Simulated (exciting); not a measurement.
Two BSE runs for the Bi L₃ edge of Bi2O3, space group P-3m1. Run A: exciting, all-electron LAPW+lo, LDA, exchange and screened direct term (singlet BSE), 4×4×3 shifted k points, 27 conduction bands, |G+q| up to 3 bohr⁻¹ (2 in the exchange term), full RPA screening with nempty = 54, Lorentzian half width 2.99 eV. Run B differs in one setting: k mesh, kernel cutoff, basis, band set, screening or width.

Energy from the Kohn–Sham onset, core level to the lowest empty state found on the meshes used; one zero for both, scaled to A's maximum:

```csv
E (eV),A,B
-11.5,0.04,0.09
-11.0,0.04,0.09
-10.5,0.04,0.10
-10.0,0.04,0.10
-9.5,0.04,0.11
-9.0,0.05,0.11
-8.5,0.05,0.12
-8.0,0.05,0.12
-7.5,0.05,0.13
-7.0,0.06,0.13
-6.5,0.06,0.14
-6.0,0.07,0.15
-5.5,0.07,0.15
-5.0,0.08,0.16
-4.5,0.08,0.17
-4.0,0.09,0.18
-3.5,0.10,0.18
-3.0,0.11,0.19
-2.5,0.12,0.20
-2.0,0.13,0.21
-1.5,0.15,0.22
-1.0,0.16,0.23
-0.5,0.18,0.25
0.0,0.20,0.26
0.5,0.22,0.27
1.0,0.24,0.28
1.5,0.26,0.30
2.0,0.28,0.31
2.5,0.30,0.32
3.0,0.32,0.34
3.5,0.35,0.35
4.0,0.37,0.37
4.5,0.41,0.38
5.0,0.44,0.40
5.5,0.49,0.41
6.0,0.53,0.43
6.5,0.58,0.44
7.0,0.63,0.46
7.5,0.68,0.47
8.0,0.73,0.49
8.5,0.77,0.50
9.0,0.82,0.51
9.5,0.85,0.53
10.0,0.89,0.54
10.5,0.92,0.55
11.0,0.95,0.55
11.5,0.97,0.56
12.0,0.98,0.57
12.5,0.99,0.57
13.0,1.00,0.57
13.5,1.00,0.57
14.0,0.99,0.57
14.5,0.98,0.57
15.0,0.96,0.57
15.5,0.94,0.56
16.0,0.92,0.56
16.5,0.90,0.55
17.0,0.87,0.54
17.5,0.85,0.53
18.0,0.84,0.52
```

Q: Which is the likeliest?

The half width (eV) from 2.99 to 8.97. Against run A the r.m.s. difference is 39 %. The highest maximum lies at 13.7 eV (0.57), against 13.1 eV (1.00). Only the width of each line changes; the area stays. A table step wider than the lines misses their tops. Other settings could leave a like mark; this is the change that was made.

Measured cost of this study's runs, whether or not they are used above (exciting, LDA, LAPW, Bi2O3, 5 atoms, k-mesh 4×4×3), on shared hosts:

| run | empty bands | hardware | runs | wall time |
| --- | --- | --- | --- | --- |
| SCF | – | 2 MPI ranks of Arm Neoverse V1 | 2 | 44 to 50 s each |
| core-level BSE | 27 | 2 MPI ranks of Arm Neoverse V1 | 1 | 33 min |
| core-level BSE, from stored matrix elements | 27 | 2 threads of Arm Neoverse V1 | 1 | 1.9 min |

Each time is that of one step. Some steps read the files of earlier runs, which need not all be listed here.

[Banner, clock and machine lines of the logs are left out without a mark of their own.]

[Logs are printed without paths, hosts, clocks, repeated set-up lines and the standing remarks that a program may print on its own settings, such as how far it seeks lower states.]

[Hosts, paths, dates, database ids (printed as entryN), source tags and the programs' standing remarks are cut or masked in the printed files.]
